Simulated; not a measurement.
# Li5SbO5 (C2/m): Sb_Li (site 2), q = +3, part 2 of 2

Aim: the structure, spin and electronic states of Sb_Li (site 2) in Li5SbO5 (C2/m) with charge +3. The model is a cell of 88 host atoms with 1 Li taken out and 1 Sb put in.

Plane-wave PAW DFT, PBEsol; relaxation and single points of a defect supercell at fixed charge in a uniform background.

So far: The starting structure; Relaxation, PBEsol.

### Step 3. Levels and charges at this geometry

Level of this step: plane-wave PAW DFT, PBEsol; single point of a charged defect supercell on the structure relaxed with PBEsol.

Defect states can disperse in a cell of this size, so the energy is taken again at a 2×2×2 shifted mesh, on the relaxed structure. This run also reports how far each state near the gap is spread, and the spin density at the nuclei.

The sampling is now a 2×2×2 shifted mesh.

File qp3_M1.point/input.yaml:

```yaml
crystal:
  checkpoint: "../qp3_M1.relax.run"
  host: checkpoint
total_charge: 3
basis:
  ecutwfc: 420
  xc_grid: 2
hamiltonian:
  xc: pbesol
kpoints:
  mp_grid: { grid: [2, 2, 2], shift: [0.5, 0.5, 0.5] }
magnetization:
  spin_polarized: true
  initial_magnetization: 1
  spin_locking: { lock_magnetization: hard }
scf:
  occupations: { method: fermi_dirac, width: 0.01 }
  max_iter: 60
output:
  forces: true
  eigenvalues: true
  charged_corrections:
    epsilon: [3.28, 3.42, 3.24]
    static_epsilon: [[14.06, 0.0, 0.71], [0.0, 11.71, 0.0], [0.71, 0.0, 10.3]]
    defect_position: [0.5, 0.5, 0.75]
  eigenstates: { localisation: true }
  populations: true
  efg: {}
checkpoint:
  read: "../qp3_M1.relax.run"
  write: "../qp3_M1.point.run"
  compress: false
  write_wavefunctions: false
  write_every: 100000
```

Launch:

```bash
dft run input.yaml --threads 4 --pin off --max-ram 7536MiB --backend cpu --events-out ev --progress --plain --runs-dir out
```

Numbers of over 12 decimals in the logs are rounded to 6 here.

Log:

```text
[...]
crystal.checkpoint: the structure is that of <dir>, a `relax` run, at its step 12: its result, under pbesol at a charge of 3 e; 88 atoms read, 0 with a starting moment; crystal.structure_sha256 for this input is
Sb: output.efg is read without spin–orbit coupling, which moves field gradients at and beside such atoms by some per cent and up to a factor of two; PAW files take it under magnetization.noncollinear and magnetization.spin_orbit
[...]
Crystal: 88 atoms, lattice volume = 855.080 Å³
Basis set: ecut = 420 eV, 16739 PW (Γ), exchange–correlation on 144×144×160 points (8 copies of the dense FFT grid, shifted against one another)
Bands: 333, of which v1, the nominal top of the filled ones, is band 245 counted from 1 (244 counted from 0)
Symmetry: 1 space group operations
[...]
k-points: 4 of 8 (time reversal used)
[...]
Stability of the state it starts from, as read at its close in the collinear treatment: not read negative (Ritz values of 1 − χ₀K, real part plus size of imaginary part, from 0.98 to 1.1, by its mixing steps under no symmetry); [...]
Starting moments: Σ|m| = 1 μB on 88 of 88 sites; this step starts from the density that it was given
[...]
iter 1 solved again at ethr=2.66e-5 eV; its pass at ethr=3.10e-3 eV (dr2=1.30e-1 eV) is discarded
SCF iter   1: F=—  HF=-88107.159728 eV  |F-HF|=—  |Δ(HF+E_count)|=         —  Δρ=3.36e-3 (↑4.78e-4 ↓3.36e-3)  dr2=1.30e-1  dr2_m=2.19e-2  M=1.000 μB ∫|m|=1.107 μB  β_m=0.30  ethr=2.66e-5  ⟨swp⟩=11.2  Hψ=18921  notcnv=0  defer=54
[...]
spin=Collinear: Kerker preconditioning applied to the charge; magnetization (m = ρ↑ − ρ↓) channel mixes plain (no charge-response kernel on spin).
SCF iter   2: F=—  HF=-88107.151708 eV  |F-HF|=—  |Δ(HF+E_count)|=   8.02e-3  Δρ=1.83e-3 (↑5.29e-4 ↓1.83e-3)  dr2=4.85e-2  dr2_m=7.55e-3  M=1.000 μB ∫|m|=1.100 μB  β_m=0.45  ethr=2.65e-5  ⟨swp⟩=2.0  Hψ=3224  notcnv=0  defer=170
[...]
SCF iter  21: F=-88107.144747 eV  HF=-88107.144747 eV  |F-HF|=3.86e-9  |Δ(HF+E_count)|=  9.02e-10  Δρ=2.92e-7 (↑2.03e-7 ↓2.92e-7)  dr2=6.85e-9  dr2_m=9.59e-11  M=1.000 μB ∫|m|=1.095 μB  ethr=7.61e-12  ⟨swp⟩=2.0  Hψ=4655  notcnv=0
SCF 1 converged in 21 iterations: F = -88107.144747 eV  dr2 = 6.85e-9
[...]
SCF converged after 21 iterations
[...]
Magnetization: 1.0000 μB (245.0000 up, 244.0000 down)
Absolute magnetization: 1.0963 μB (∫|ρ↑−ρ↓|, with the PAW one-centre terms)
[...]
Per-site moments (μB) at R_I (Å): [(2.833272496356838e-5, 0.799697), (4.774867821708529e-5, 0.807617), (-6.240938711977208e-5, 0.822433), [... 85 left out ...]
Free energy (F): -88107.144747 eV
[...]
Internal energy: -88107.134722 eV  (E = F + TS)
E sigma→0 (E₀):  -88107.139735 eV
Entropy (-TS):   -0.010024 eV (-0.114 meV/atom)
Fermi energy:    5.282318 (↑ 6.913053, ↓ 5.282318) eV
[...]
--- Forces (eV/Å), atoms counted from 1 ---
  atom   1  Li     0.00957687     0.00837643    -0.00109302
  atom   2  Li     0.00021323     0.00010539    -0.00046047
  [... 13 atoms left out ...]
  atom  16  Li     0.03793034    -0.00696367     0.02161117
  [... 3 atoms left out ...]
  atom  20  O     -0.04403432     0.06140864     0.08337519
  [... 1 atom left out ...]
  atom  22  O      0.01353450     0.03400975    -0.07057545
  [... 13 atoms left out ...]
  atom  36  Li    -0.02407903    -0.00858339     0.03875143
  [... 35 atoms left out ...]
  atom  72  Sb     0.03170232     0.02652006    -0.15031731
  [... 5 atoms left out ...]
  atom  78  Li    -0.03545554    -0.00655856    -0.02018645
  atom  79  Sb     0.00009990    -0.19230036    -0.00230789
  [... 3 atoms left out ...]
  atom  83  Sb    -0.03304866     0.02504929     0.15447346
  atom  84  O     -0.01233315     0.03360955     0.06843574
  [... 2 atoms left out ...]
  atom  87  O      0.04688987     0.05971005    -0.08663395
  [... 1 atom left out ...]
  max |Σ_I F_I| component: 2.18e-5 eV/Å
--- PAW observables at the nuclei: V_zz in 10²¹ V/m², potentials from the cell's mean, atoms counted from 1 ---
  [... 30 lines on atoms farther from the defect left out ...]
  atom  16  Li V_zz =    +0.219812   η = 0.8142   by run symmetry: allowed
            electrostatic potential = -169.690195 V   contact ρ = 92.993110 e/Å³   contact ρ_s (e/Å³): all electrons -0.001207, valence -0.001160
  [... 6 lines on atoms farther from the defect left out ...]
  atom  20  O  V_zz =    -7.059321   η = 0.7553   by run symmetry: allowed
[...]
atom  22  O  V_zz =    -6.601421   η = 0.9206   by run symmetry: allowed
[...]
atom  36  Li V_zz =    -0.122287   η = 0.9674   by run symmetry: allowed
[...]
atom  72  Sb V_zz =    +6.733939   η = 0.4583   by run symmetry: allowed
[...]
atom  78  Li V_zz =    +0.219560   η = 0.8140   by run symmetry: allowed
[...]
atom  79  Sb V_zz =   -18.706926   η = 0.1512   by run symmetry: allowed
[...]
atom  83  Sb V_zz =    +6.724125   η = 0.4604   by run symmetry: allowed
[...]
atom  84  O  V_zz =    -6.600805   η = 0.9185   by run symmetry: allowed
[...]
atom  87  O  V_zz =    -7.059349   η = 0.7572   by run symmetry: allowed
[...]
--- Charged-cell corrections in eV (Makov–Payne, q = +3.000 e, ε = [3.280, 3.420, 3.240] of the electrons, [[14.060, 0.000, 0.710], [0.000, 11.710, 0.000], [0.710, 0.000, 10.300]] with the ions) ---
[...]
F Makov-Payne    = n/a  (the rows are of the electrons' constant alone; dft place-levels tells what screens the charge)
[...]
--- Band table (eV; the first three rows and the last of 8) ---
[...]
[... further k-points left out ...]
--- Löwdin populations: 88 sites ---
  site symbol       q [e]    m [muB]
     0     Li      2.2531    -0.0005
     1     Li      2.2370    -0.0010
  [... 13 atoms left out ...]
    15     Li      2.2567    -0.0008
  [... 3 atoms left out ...]
    19      O      6.8784     0.0368
  [... 1 atom left out ...]
    21      O      6.8920     0.0212
  [... 13 atoms left out ...]
    35     Li      2.2567    -0.0002
  [... 35 atoms left out ...]
    71     Sb     12.8556    -0.0016
  [... 5 atoms left out ...]
    77     Li      2.2567    -0.0008
    78     Sb     13.5617     0.0705
  [... 3 atoms left out ...]
    82     Sb     12.8558    -0.0016
    83      O      6.8920     0.0213
  [... 2 atoms left out ...]
    86      O      6.8784     0.0368
  [... 1 atom left out ...]
  spilling = 0.008906 (of n_electrons = 489.000000)
```

The job ended after 9.9 min (4 threads of Arm Neoverse N1, shared host; peak memory 5.6 GiB; 39 min of CPU time).

The column dr2 measures how far the density is from self-consistency, as an energy; F and HF (Harris–Foulkes) agree once it is small.

Under PBEsol at a 2×2×2 shifted mesh the largest force component on this structure is 0.19 eV/Å, so it isn't at rest in these settings.

From eigenstates.tsv, first k-point; energies on the run's zero. The participation number counts the atoms that a state is spread over, of 88; bands count from 0.

```csv
spin,band,energy (eV),occupation,participation,largest share on,share
down,238,5.122,1.00,21.0,O85,0.07
down,239,5.142,1.00,43.2,O30,0.04
down,240,5.208,1.00,32.0,O43,0.05
down,241,5.216,1.00,24.3,O31,0.06
down,242,5.245,0.98,19.5,O8,0.08
down,243,5.289,0.35,27.5,O86,0.06
down,244,5.342,0.00,27.7,Sb79,0.11
down,245,8.724,0.00,35.1,Sb83,0.07
down,246,9.094,0.00,31.7,Sb72,0.07
down,247,9.225,0.00,42.2,Sb61,0.05
down,248,9.536,0.00,31.3,Sb28,0.06
up,239,5.099,1.00,42.8,O30,0.04
up,240,5.149,1.00,20.4,O8,0.07
up,241,5.162,1.00,34.4,O53,0.05
up,242,5.186,1.00,22.0,O85,0.07
up,243,5.230,1.00,28.7,O10,0.06
up,244,5.266,1.00,32.5,Sb79,0.09
up,245,8.708,0.00,35.2,Sb83,0.07
up,246,9.078,0.00,31.9,Sb72,0.07
up,247,9.207,0.00,42.3,Sb61,0.05
up,248,9.518,0.00,31.4,Sb28,0.06
up,249,9.660,0.00,8.3,Sb79,0.29
```

Valence electrons by atom (Löwdin), nearest atoms first, with the excess over far atoms of the same element, which can also hold differences between inequivalent host sites (the log counts sites from 0):

```csv
atom,distance from the centre (Å),electrons,excess
Sb79,0.77,13.562,0.707
O84,1.87,6.892,-0.139
O22,1.88,6.892,-0.139
O87,1.96,6.878,-0.153
O20,1.97,6.878,-0.153
Li78,2.85,2.257,0.007
Li16,2.86,2.257,0.007
Sb72,3.00,12.856,0.001
```

The atoms' spheres hold 0.85 of the 1 μB, none over 0.04 μB.

Contact couplings A = (2/3) μ0 ge μB gN μN ρs / (2S h), for each element's most abundant magnetic isotope:

```csv
atom,isotope,distance from the centre (Å),contact spin density (e/Å³),A (MHz)
Sb79,121Sb,0.77,7.29,1162.7
Sb6,121Sb,4.95,-0.221,-35.3
Sb17,121Sb,4.95,-0.221,-35.3
Sb50,121Sb,5.16,-0.212,-33.9
Sb39,121Sb,5.18,-0.212,-33.8
Sb28,121Sb,5.17,-0.205,-32.7
Sb61,121Sb,5.18,-0.204,-32.6
Sb72,121Sb,3.00,-0.0941,-15.0
Sb83,121Sb,3.00,-0.0938,-15.0
O86,17O,4.51,0.0136,-1.2
```

From the caveats of place-levels on the PBEsol run of this state at a 2×2×2 shifted mesh, each cut to its opening words:

- charge +3 (1 μB): it parts from the run at its places by a charge that spreads by about 4.2 Å along one vector (1.9 Å or more is wide), by its potential at epsilon [3.28, 3.42, [...]
- charge +3 (1 μB): a band-filling correction moves a carrier to the host's band edge, which changes its energy by -0.682 eV
- charge +3 (1 μB): the far atoms show a dipole or second moment of the defect's charge, for which the correction takes or leaves out 0.184 eV: further moments aren't read, and [...]
- charge +3 (1 μB): its displacements don't fall off away from the defect: farther atoms stand 0.058 Å off the host's places

### Step 4. Outcome

| Property | Result |
| --- | --- |
| charge | +3 |
| total moment | 1.00 μB, locked in the input |
| energy gained in the first finished relaxation of this state as set up | 5.04 eV, from the randomly displaced start |
| largest displacement from the ideal sites | 0.77 Å |
| neighbours of Sb79 | O 2.05, O 2.05, O 2.09, O 2.09, Li 2.77, Li 2.77 Å |
| move of Sb79 off its site | 0.77 Å |
| states at the filling edge | filled in part |

At charge +3 the cell relaxes by 5.04 eV from its start (a figure that depends in part on that start) in its first finished relaxation; after the last one (PBEsol) atoms stand up to 0.77 Å from the ideal sites. place-levels (PBEsol) holds charge +3 at 1 μB, and puts (+4/+3) at 0.00 eV (with band filling) (no change of the lowest state) and (+3/+2) at -0.01 eV (with band filling) (no change of the lowest state) above the valence top, with a gap of 3.13 eV. The energy fell by 5.042 eV from the randomly displaced start; against the sites as typed, Sb79 ends farthest off, by 0.77 Å, once the mean shift is taken out. Sb79 ends 0.77 Å from where it was put, so the defect's name tells the start alone. Against a neutral run at the same places, place-levels reads the difference in charge as wide (4.18 Å where it is widest against the cell, wide from 1.90 Å); the carrier so read can be that of either run. Under PBEsol at a 2×2×2 shifted mesh, some levels at the filling edge are filled in part, under a smearing of 0.01 eV. Under PBEsol at a 2×2×2 shifted mesh, the place-levels run that reads this state adds a band-filling term of -0.68 eV, which it does where it finds carriers beyond a band edge of the host. Under PBEsol the spin or a carrier reads as spread out; as far as it is, those hyperfine couplings shrink as the cell grows and aren't those of a centre alone. What this leaves open: the images are only 8.1 Å apart; PBEsol makes the gap too small and tends to spread out bound carriers; spin–orbit coupling, which can matter with heavy atoms, is left out; force components of up to 0.19 eV/Å remain in a run at the final settings.

[Logs are printed without paths, hosts, clocks, repeated set-up lines and the standing remarks that a program may print on its own settings, such as how far it seeks lower states.]

[Hosts, paths, dates, database ids (printed as entryN), source tags and the programs' standing remarks are cut or masked in the printed files.]

[A defect's name tells the site on which it was built; relaxed atoms can leave that site.]

[For some hosts the program warned that the k-mesh of the response run may be too coarse for force constants and the static dielectric constant; such warnings are not shown here.]
